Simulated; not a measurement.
## V_Sr (−2) in a 54-atom cell of SrO (Fm-3m)

Aim: the structure, spin and electronic states of V_Sr in SrO (Fm-3m) with charge −2. The model is a cell of 54 host atoms with 1 Sr taken out.

Calculated with an electronic-structure code; plane-wave PAW DFT, r2SCAN; relaxation and single points of a defect supercell at fixed charge in a uniform background.

### Step 1. Set-up

The cell holds 53 atoms: 26 Sr and 27 O. Cell: a = 10.947 Å, b = 10.947 Å, c = 10.947 Å, α = 60.0°, β = 60.0°, γ = 60.0°. It derives from SrO (space group Fm-3m). Nearest the centre at fractional (0.500, 0.500, 0.500): O29 at 2.58 Å, O45 at 2.58 Å, O35 at 2.58 Å, O51 at 2.58 Å, O47 at 2.58 Å, O33 at 2.58 Å, Sr9 at 3.65 Å, Sr11 at 3.65 Å. The cell carries charge −2.

Screening for the image-charge correction: ε∞ = 3.86, ε0 = 21.43, computed on the host (DFPT, PBEsol, on the r2SCAN cell), and a cell off the functional's own equilibrium shifts the ionic part.

The cell's shortest repeat is 10.9 Å.

### Step 2. Relaxation, r2SCAN

Each atom starts 0.05 Å or so off its site in a random direction: a symmetric start keeps its symmetry, and would miss off-centre moves and Jahn–Teller distortions. Forces are taken at one point at (¼, ¼, ¼). The cell holds 2 electrons more than the neutral one, with a uniform background that keeps it neutral on the whole.

qm2.relax/input.yaml

```yaml
crystal:
  lattice:
    - [0.0, 7.74040792, 7.74040792]
    - [7.74040792, 0.0, 7.74040792]
    - [7.74040792, 7.74040792, 0.0]
  atoms:
    - { symbol: Sr, position: [0.16666667, 0.16666667, 0.16666667] }
    - { symbol: O, position: [0.0, 0.0, 0.0] }
    - { symbol: Sr, position: [0.16666667, 0.16666667, 0.5] }
    - { symbol: O, position: [0.0, 0.0, 0.33333333] }
    - { symbol: Sr, position: [0.16666667, 0.16666667, 0.83333333] }
    - { symbol: O, position: [0.0, 0.0, 0.66666667] }
    - { symbol: Sr, position: [0.16666667, 0.5, 0.16666667] }
    - { symbol: O, position: [0.0, 0.33333333, 0.0] }
    - { symbol: Sr, position: [0.16666667, 0.5, 0.5] }
    - { symbol: O, position: [0.0, 0.33333333, 0.33333333] }
    - { symbol: Sr, position: [0.16666667, 0.5, 0.83333333] }
    - { symbol: O, position: [0.0, 0.33333333, 0.66666667] }
    - { symbol: Sr, position: [0.16666667, 0.83333333, 0.16666667] }
    - { symbol: O, position: [0.0, 0.66666667, 0.0] }
    - { symbol: Sr, position: [0.16666667, 0.83333333, 0.5] }
    - { symbol: O, position: [0.0, 0.66666667, 0.33333333] }
    - { symbol: Sr, position: [0.16666667, 0.83333333, 0.83333333] }
    - { symbol: O, position: [0.0, 0.66666667, 0.66666667] }
    - { symbol: Sr, position: [0.5, 0.16666667, 0.16666667] }
    - { symbol: O, position: [0.33333333, 0.0, 0.0] }
    - { symbol: Sr, position: [0.5, 0.16666667, 0.5] }
    - { symbol: O, position: [0.33333333, 0.0, 0.33333333] }
    - { symbol: Sr, position: [0.5, 0.16666667, 0.83333333] }
    - { symbol: O, position: [0.33333333, 0.0, 0.66666667] }
    - { symbol: Sr, position: [0.5, 0.5, 0.16666667] }
    - { symbol: O, position: [0.33333333, 0.33333333, 0.0] }
    - { symbol: O, position: [0.33333333, 0.33333333, 0.33333333] }
    - { symbol: Sr, position: [0.5, 0.5, 0.83333333] }
    - { symbol: O, position: [0.33333333, 0.33333333, 0.66666667] }
    - { symbol: Sr, position: [0.5, 0.83333333, 0.16666667] }
    - { symbol: O, position: [0.33333333, 0.66666667, 0.0] }
    - { symbol: Sr, position: [0.5, 0.83333333, 0.5] }
    - { symbol: O, position: [0.33333333, 0.66666667, 0.33333333] }
    - { symbol: Sr, position: [0.5, 0.83333333, 0.83333333] }
    - { symbol: O, position: [0.33333333, 0.66666667, 0.66666667] }
    - { symbol: Sr, position: [0.83333333, 0.16666667, 0.16666667] }
    - { symbol: O, position: [0.66666667, 0.0, 0.0] }
    - { symbol: Sr, position: [0.83333333, 0.16666667, 0.5] }
    - { symbol: O, position: [0.66666667, 0.0, 0.33333333] }
    - { symbol: Sr, position: [0.83333333, 0.16666667, 0.83333333] }
    - { symbol: O, position: [0.66666667, 0.0, 0.66666667] }
    - { symbol: Sr, position: [0.83333333, 0.5, 0.16666667] }
    - { symbol: O, position: [0.66666667, 0.33333333, 0.0] }
    - { symbol: Sr, position: [0.83333333, 0.5, 0.5] }
    - { symbol: O, position: [0.66666667, 0.33333333, 0.33333333] }
    - { symbol: Sr, position: [0.83333333, 0.5, 0.83333333] }
    - { symbol: O, position: [0.66666667, 0.33333333, 0.66666667] }
    - { symbol: Sr, position: [0.83333333, 0.83333333, 0.16666667] }
    - { symbol: O, position: [0.66666667, 0.66666667, 0.0] }
    - { symbol: Sr, position: [0.83333333, 0.83333333, 0.5] }
    - { symbol: O, position: [0.66666667, 0.66666667, 0.33333333] }
    - { symbol: Sr, position: [0.83333333, 0.83333333, 0.83333333] }
    - { symbol: O, position: [0.66666667, 0.66666667, 0.66666667] }
  host:
    repeats: [3, 3, 3]
    atoms:
      - { symbol: Sr, position: [0.5, 0.5, 0.5] }
      - { symbol: O, position: [0.0, 0.0, 0.0] }
total_charge: -2
basis:
  ecutwfc: 500
  xc_grid: 2
hamiltonian:
  xc: r2scan
  pseudopotentials: { kind: paw, paw: { folder: soft_1 } }
kpoints:
  mp_grid: { grid: [1, 1, 1], shift: [0.25, 0.25, 0.25] }
scf:
  occupations: { method: fixed }
  max_iter: 80
output:
  forces: true
  charged_corrections:
    epsilon: 3.86
    static_epsilon: 21.43
    defect_position: [0.5, 0.5, 0.5]
relax:
  f_tol: 0.02
  max_steps: 80
  random_displacement: { amplitude: 0.05, seed: 8220 }
checkpoint:
  write: "../qm2.relax.run"
  compress: false
  write_wavefunctions: true
  write_every: 100000
```

Run with:

```bash
$ dft run input.yaml --threads 4 --pin off --max-ram 15073MiB --backend cpu --events-out ev --progress --plain --runs-dir out
```

Numbers of over 12 decimals in the logs are rounded to 6 here.

The program printed:

```text
[... repeated set-up lines and file paths are left out, and long positions are rounded to six places ...]
Engine: dft, aarch64-unknown-linux-gnu
Pseudopotentials: kind: paw
Pseudopotential: Sr, paw, valence charge 10, recommended cutoff 500 eV (meta_gga), soft_1/Sr.paw
Pseudopotential: O, paw, valence charge 6, recommended cutoff 500 eV (meta_gga), soft_1/O.paw
Functional definition: r2SCAN
  parameter k0 = 0.174
  parameter k1 = 0.065
  parameter a1 = 4.9479
  exchange = r2scan_x(k0 = k0, k1 = k1, a1 = a1)
  correlation = r2scan_c
Crystal: 53 atoms, lattice volume = 927.516 Å³
Basis set: ecut = 500 eV, 23505 PW (Γ), exchange–correlation on 160×160×160 points (8 copies of the dense FFT grid, shifted against one another)
Bands: 265, of which v1, the nominal top of the filled ones, is band 212 counted from 1 (211 counted from 0)
Symmetry: 1 space group operations
k-points: 1
Non-local potential: Sr, projectors of the file, l = 0: 3, l = 1: 2, l = 2: 2
Non-local potential: O, projectors of the file, l = 0: 2, l = 1: 2, l = 2: 1
PAW form: soft (Blöchl's): semilocal exchange-correlation on the pseudo side does not see the compensation charge
PAW frozen core: Sr, regenerated for the run's functional (the file was generated under x = pbe(κ = 0.804, μ = 0.219515), c = pbe(β = 0.066725))
PAW frozen core: O, regenerated for the run's functional (the file was generated under x = pbe(κ = 0.804, μ = 0.219515), c = pbe(β = 0.066725))
PAW one-centre angular grid: Sr, 302 points (default); XC on 160 Gauss nodes
PAW one-centre angular grid: O, 302 points (default); XC on 160 Gauss nodes
Initial density: superposition of atomic densities (chi_scale 0.1, normalization cell, long waves kept (reshape's long-wave potential 0.27 eV rms))
Initial wavefunctions: pseudopotential atomic-orbital guess
Functional: x = r2scan, c = r2scan; τ floored in thin density (d = 2e-4 eV/Å³)
SCF iter   1: F=—  HF=-107852.465889 eV  |F-HF|=—  |Δ(HF+E_count)|=         —  Δρ=8.06e-2  dr2=4.92e1  dr2_τ=1.92e0  ethr=3.10e-3  ⟨swp⟩=12.0  Hψ=1239  notcnv=0  defer=53
preconditioner: auto → Resta (q_TF=auto, 2.395 Å⁻¹)  ε∞=3.2  [insulator: Δε(μ)=1.778 eV  Ē_g=15.955 eV  n_scr=180 (ndim 8)  ℏωp=23.5 eV  f_vac=0.002  ε∞_Penn≈3.2]
SCF iter   2: F=—  HF=-107850.600311 eV  |F-HF|=—  |Δ(HF+E_count)|=    1.87e0  Δρ=3.29e-2  dr2=1.24e1  dr2_τ=1.86e0  ethr=3.10e-3  ⟨swp⟩=5.0  Hψ=525  notcnv=0  defer=50
SCF iter   3: F=—  HF=-107849.769450 eV  |F-HF|=—  |Δ(HF+E_count)|=   8.31e-1  Δρ=1.59e-2  dr2=2.78e0  dr2_τ=1.07e-1  ethr=2.93e-3  ⟨swp⟩=3.0  Hψ=457  notcnv=0  defer=50
SCF iter   4: F=—  HF=-107850.714025 eV  |F-HF|=—  |Δ(HF+E_count)|=   9.45e-1  Δρ=6.73e-3  dr2=3.27e-1  dr2_τ=4.93e-2  ethr=6.56e-4  ⟨swp⟩=4.0  Hψ=408  notcnv=0  defer=51
SCF iter   5: F=—  HF=-107850.686847 eV  |F-HF|=—  |Δ(HF+E_count)|=   2.72e-2  Δρ=2.88e-3  dr2=7.42e-2  dr2_τ=7.83e-3  ethr=7.72e-5  ⟨swp⟩=5.0  Hψ=453  notcnv=0  defer=51
SCF iter   6: F=—  HF=-107850.683109 eV  |F-HF|=—  |Δ(HF+E_count)|=   3.74e-3  Δρ=5.81e-4  dr2=3.13e-3  dr2_τ=2.79e-4  ethr=1.75e-5  ⟨swp⟩=4.0  Hψ=383  notcnv=0  defer=51
SCF iter   7: F=—  HF=-107850.686613 eV  |F-HF|=—  |Δ(HF+E_count)|=   3.50e-3  Δρ=2.81e-4  dr2=6.62e-4  dr2_τ=6.10e-5  ethr=7.38e-7  ⟨swp⟩=2.0  Hψ=432  notcnv=0  defer=51
SCF iter   8: F=—  HF=-107850.686571 eV  |F-HF|=—  |Δ(HF+E_count)|=   4.24e-5  Δρ=9.43e-5  dr2=9.61e-5  dr2_τ=8.51e-6  ethr=1.56e-7  ⟨swp⟩=3.0  Hψ=388  notcnv=0  defer=51
SCF iter   9: F=—  HF=-107850.686595 eV  |F-HF|=—  |Δ(HF+E_count)|=   2.44e-5  Δρ=3.60e-5  dr2=1.39e-5  dr2_τ=1.33e-6  ethr=2.27e-8  ⟨swp⟩=3.0  Hψ=383  notcnv=0  defer=51
SCF iter  10: F=-107850.686595 eV  HF=-107850.686598 eV  |F-HF|=3.10e-6  |Δ(HF+E_count)|=   3.03e-6  Δρ=2.42e-5  dr2=5.28e-6  dr2_τ=5.39e-7  ethr=2.36e-9  ⟨swp⟩=6.0  Hψ=884  notcnv=0
SCF 1 converged in 10 iterations: F = -107850.686595 eV  dr2 = 5.28e-6
  greatest PAW one-centre occupation: 0.989 electrons in one spin orbital (limit 2), on the Sr atom at site 12 (counted from 0), in its partial waves of l = 0
relax step   1: F+E_penalty+E_count = -107850.68659522 eV  Δ(F+E_penalty+E_count) = +0.000e0 eV  max|allowed force component| = 2.013e0 eV/Å  Δτ_max = 0.0000 Å  (10 SCF iters, dr2 threshold 1.00e-5 eV, accepted)
[... the SCF cycles and remarks between the steps are left out from here to the last step ...]
relax step   2: F+E_penalty+E_count = -107852.57156188 eV  Δ(F+E_penalty+E_count) = -1.885e0 eV  max|allowed force component| = 8.548e-1 eV/Å  Δτ_max = 0.1994 Å  (7 SCF iters, dr2 threshold 1.00e-4 eV, accepted)
relax step   3: F+E_penalty+E_count = -107852.93812653 eV  Δ(F+E_penalty+E_count) = -3.666e-1 eV  max|allowed force component| = 2.344e-2 eV/Å  Δτ_max = 0.0756 Å  (6 SCF iters, dr2 threshold 4.57e-5 eV, accepted)
relax step   4: F+E_penalty+E_count = -107852.93813974 eV  Δ(F+E_penalty+E_count) = -1.322e-5 eV  max|allowed force component| = 2.459e-2 eV/Å  Δτ_max = 0.0000 Å  (4 SCF iters, accepted)
SCF iter   1: F=—  HF=-107852.934801 eV  |F-HF|=—  |Δ(HF+E_count)|=         —  Δρ=3.42e-4  dr2=8.19e-4  dr2_τ=1.21e-2  ethr=2.70e-6  ⟨swp⟩=7.0  Hψ=828  notcnv=0  defer=50
SCF iter   2: F=—  HF=-107852.937315 eV  |F-HF|=—  |Δ(HF+E_count)|=   2.51e-3  Δρ=1.62e-4  dr2=1.72e-4  dr2_τ=2.06e-5  ethr=1.93e-7  ⟨swp⟩=2.0  Hψ=498  notcnv=0  defer=50
SCF iter   3: F=—  HF=-107852.937281 eV  |F-HF|=—  |Δ(HF+E_count)|=   3.39e-5  Δρ=8.11e-5  dr2=5.03e-5  dr2_τ=7.21e-6  ethr=4.06e-8  ⟨swp⟩=2.0  Hψ=404  notcnv=0  defer=49
SCF iter   4: F=—  HF=-107852.939000 eV  |F-HF|=—  |Δ(HF+E_count)|=   1.72e-3  Δρ=1.80e-5  dr2=2.33e-6  dr2_τ=2.89e-7  ethr=1.19e-8  ⟨swp⟩=2.0  Hψ=404  notcnv=0  defer=49
SCF iter   5: F=—  HF=-107852.939002 eV  |F-HF|=—  |Δ(HF+E_count)|=   1.92e-6  Δρ=4.57e-6  dr2=1.66e-7  dr2_τ=2.21e-8  ethr=5.49e-10  ⟨swp⟩=2.0  Hψ=405  notcnv=0  defer=49
SCF iter   6: F=-107852.939002 eV  HF=-107852.939002 eV  |F-HF|=2.69e-8  |Δ(HF+E_count)|=   9.33e-8  Δρ=2.66e-6  dr2=5.21e-8  dr2_τ=5.77e-9  ethr=2.36e-11  ⟨swp⟩=5.0  Hψ=967  notcnv=0
SCF 5 converged in 6 iterations: F = -107852.939002 eV  dr2 = 5.21e-8
relax step   5: F+E_penalty+E_count = -107852.93900232 eV  Δ(F+E_penalty+E_count) = -8.626e-4 eV  max|allowed force component| = 3.933e-3 eV/Å  Δτ_max = 0.0051 Å  (6 SCF iters, accepted)
NSCF: frozen V_eff on 1 k-points
the band table was solved once a step of the walk had ended and its energy, with any forces and stress, was formed, with the checks that follow a solve (1397 applications of the Hamiltonian). They found nothing against the state; [...]
iter 1 solved again at ethr=1.23e-11 eV; its pass at ethr=3.10e-3 eV (dr2=5.20e-8 eV) is discarded
SCF iter   1: F=—  HF=-107852.939002 eV  |F-HF|=—  |Δ(HF+E_count)|=         —  Δρ=2.65e-6  dr2=5.20e-8  dr2_τ=5.77e-9  ethr=1.23e-11  ⟨swp⟩=1.0  Hψ=736  notcnv=0
SCF iter   2: F=-107852.939002 eV  HF=-107852.939002 eV  |F-HF|=4.51e-10  |Δ(HF+E_count)|=   2.10e-9  Δρ=1.04e-6  dr2=8.30e-9  dr2_τ=1.84e-9  ethr=1.23e-11  ⟨swp⟩=4.0  Hψ=748  notcnv=0
SCF 6 converged in 2 iterations: F = -107852.939002 eV  dr2 = 8.30e-9
NSCF: frozen V_eff on 1 k-points
the band table was solved once a step of the walk had ended and its energy, with any forces and stress, was formed, with the checks that follow a solve (949 applications of the Hamiltonian). They found nothing against the state; [...]
SCF converged after 2 iterations
Free energy (F): -107852.939002 eV
Harris-Foulkes:  -107852.939002 eV  (|F-HF|=4.51e-10)
Internal energy: -107852.939002 eV  (E = F + TS)
E sigma→0 (E₀):  -107852.939002 eV
Fermi energy:    7.261960 eV
--- Per-component energies (eV) ---
  E_band       = -2011.432120
  E_kinetic    = 10741.331667
  E_local      = -24464.619980  (includes V_loc(G=0)·N_el)
  E_nonlocal   = 7448.833700
  E_hartree    = 6739.001792
  E_xc         = -6278.581908
  E_vxc        = -7299.229668  (∫ρ·V_xc dr)
  E_paw        = -74949.772351  (= ΣΔE_a)
  E_vpaw       = -2335.623361  (= ΣTr[D̂ρ^β])
  E_aug_tail   = 0.007301  (compensation charges beyond the density's cutoff)
  E_vtau       = 419.866028  (kinetic-family band-sum trace: ∫τ·v_τ [+ j·A + Jᵃ·Aᵃ] dr)
  E_ewald      = -27084.479872
  E_core_change = -4.659352  (= ΣΔE_core)
  E_smearing   = -0.000000  (= −TS)
  E_closure    = -0.000000  (closes the sum)
  E_deformation_potential = -35.999490  (in the stress; not in F)
  Σ components = -107852.939002   (vs F -107852.939002, Δ=0.00e0)
--- Forces (eV/Å), atoms counted from 1 ---
  atom   1  Sr    -0.00022666     0.00029987     0.00016351
  atom   2  O     -0.00016450     0.00006323    -0.00116598
  [... 6 atoms left out ...]
  atom   9  Sr     0.00010870     0.00094689     0.00151425
  [... 1 atom left out ...]
  atom  11  Sr    -0.00110527     0.00054016     0.00129463
  [... 3 atoms left out ...]
  atom  15  Sr    -0.00050644     0.00018485    -0.00052518
  [... 5 atoms left out ...]
  atom  21  Sr     0.00081221    -0.00063743     0.00119966
  [... 7 atoms left out ...]
  atom  29  O      0.00035845     0.00084086    -0.00262512
  [... 3 atoms left out ...]
  atom  33  O      0.00077112    -0.00264019    -0.00015586
  [... 1 atom left out ...]
  atom  35  O      0.00393926    -0.00093968     0.00037880
  [... 9 atoms left out ...]
  atom  45  O     -0.00314213    -0.00113660    -0.00047480
  [... 1 atom left out ...]
  atom  47  O      0.00035836     0.00394416    -0.00081112
  [... 3 atoms left out ...]
  atom  51  O      0.00073614    -0.00010015     0.00315720
  [... 2 atoms left out ...]
  max |Σ_I F_I| component: 9.31e-3 eV/Å
--- Charged-cell corrections in eV (Makov–Payne, q = -2.000 e, ε = 21.430) ---
  F (periodic)     = -107852.939002  (uncorrected; the corrections below are reported, never added to it)
  E_corr1          = +0.398008  (monopole, q²α_M/2εL)
  F Makov-Payne    = -107852.540994  (F + E_corr1; no measured alignment; for a localised charge, not one spread in a band: unchecked)
  no potential alignment in this run, which stands beside a crystal: run the host's input off dft write-host-input, and read the two finished runs by dft place-levels (neither reads a slab, a wire or a sheet, whose cell leaves a vacuum)
--- Band table (eV) ---
  k-point 0: bands = ["-26.3861", "-26.3626", "-26.3264", "-26.3256", [... 257 left out ...] "15.0441", "15.1535", "15.1536", "15.2025"]
--- Relaxed structure (5 steps of the walk, 5 accepted, 0 SCFs on fresh bases) ---
  F+E_penalty+E_count = -107852.93900232 eV   max|allowed force component| = 3.933e-3 eV/Å
  atoms:
    - { symbol: Sr, position: [0.166431, 0.166158, 0.165467] }
    - { symbol: O, position: [0.000274, -1.3332374603655726e-5, -0.000727] }
    [... 6 atoms left out ...]
    - { symbol: Sr, position: [0.174545, 0.499984, 0.499288] }
    [... 1 atom left out ...]
    - { symbol: Sr, position: [0.174499, 0.499963, 0.825033] }
    [... 3 atoms left out ...]
    - { symbol: Sr, position: [0.174541, 0.825689, 0.499268] }
    [... 5 atoms left out ...]
    - { symbol: Sr, position: [0.500275, 0.174279, 0.499298] }
    [... 7 atoms left out ...]
    - { symbol: O, position: [0.319789, 0.319523, 0.679676] }
    [... 3 atoms left out ...]
    - { symbol: O, position: [0.319810, 0.680382, 0.318794] }
    [... 1 atom left out ...]
    - { symbol: O, position: [0.319848, 0.680389, 0.679749] }
    [... 9 atoms left out ...]
    - { symbol: O, position: [0.680703, 0.319506, 0.318827] }
    [... 1 atom left out ...]
    - { symbol: O, position: [0.680730, 0.319537, 0.679718] }
    [... 3 atoms left out ...]
    - { symbol: O, position: [0.680732, 0.680423, 0.318815] }
    [... 2 atoms left out ...]
```

Run time: 2.3 min. Hardware: 4 threads of Arm Neoverse V1, shared host; peak memory 2.2 GiB; 8.5 min of CPU time.

Relaxation path:

```
step  energy less that of the first step (eV)  largest force component (eV/Å)
   1                                   0.0000                          2.0128
   2                                  -1.8850                          0.8548
   3                                  -2.2515                          0.0234
   4                                  -2.2515                          0.0246
   5                                  -2.2524                          0.0039
```

The atoms that moved most (Å, from the sites as typed, ahead of the random displacement, the mean shift of all atoms taken out):

```
atom      dx      dy      dz  length
 O51   0.000   0.000   0.214   0.214
 O33   0.000  -0.214   0.000   0.214
 O47   0.000   0.214   0.000   0.214
 O29   0.000  -0.001  -0.213   0.213
 O35   0.213   0.001   0.000   0.213
 O45  -0.213   0.000   0.000   0.213
Sr32  -0.060   0.000  -0.059   0.084
Sr25   0.059   0.059   0.000   0.084
```

The largest force component ends at 0.0039 eV/Å, within the tolerance of 0.02 eV/Å. The energy fell by 2.25 eV, counted from the randomly displaced start.

Neighbours of the ideal centre at the end:

```
atom  distance (Å)
 O35         2.788
 O47         2.790
 O29         2.792
 O51         2.795
 O33         2.797
 O45         2.799
Sr28         3.558
Sr11         3.561
Sr32         3.562
Sr23         3.562
Sr44         3.564
Sr15         3.564
 Sr9         3.567
Sr38         3.568
Sr21         3.568
Sr30         3.570
```

[end of part 1 of 2]

[Logs are printed without paths, hosts, clocks, repeated set-up lines and the standing remarks that a program may print on its own settings, such as how far it seeks lower states.]

[Hosts, paths, dates, database ids (printed as entryN), source tags and the programs' standing remarks are cut or masked in the printed files.]

[A defect's name tells the site on which it was built; relaxed atoms can leave that site.]

[For some hosts the program warned that the k-mesh of the response run may be too coarse for force constants and the static dielectric constant; such warnings are not shown here.]
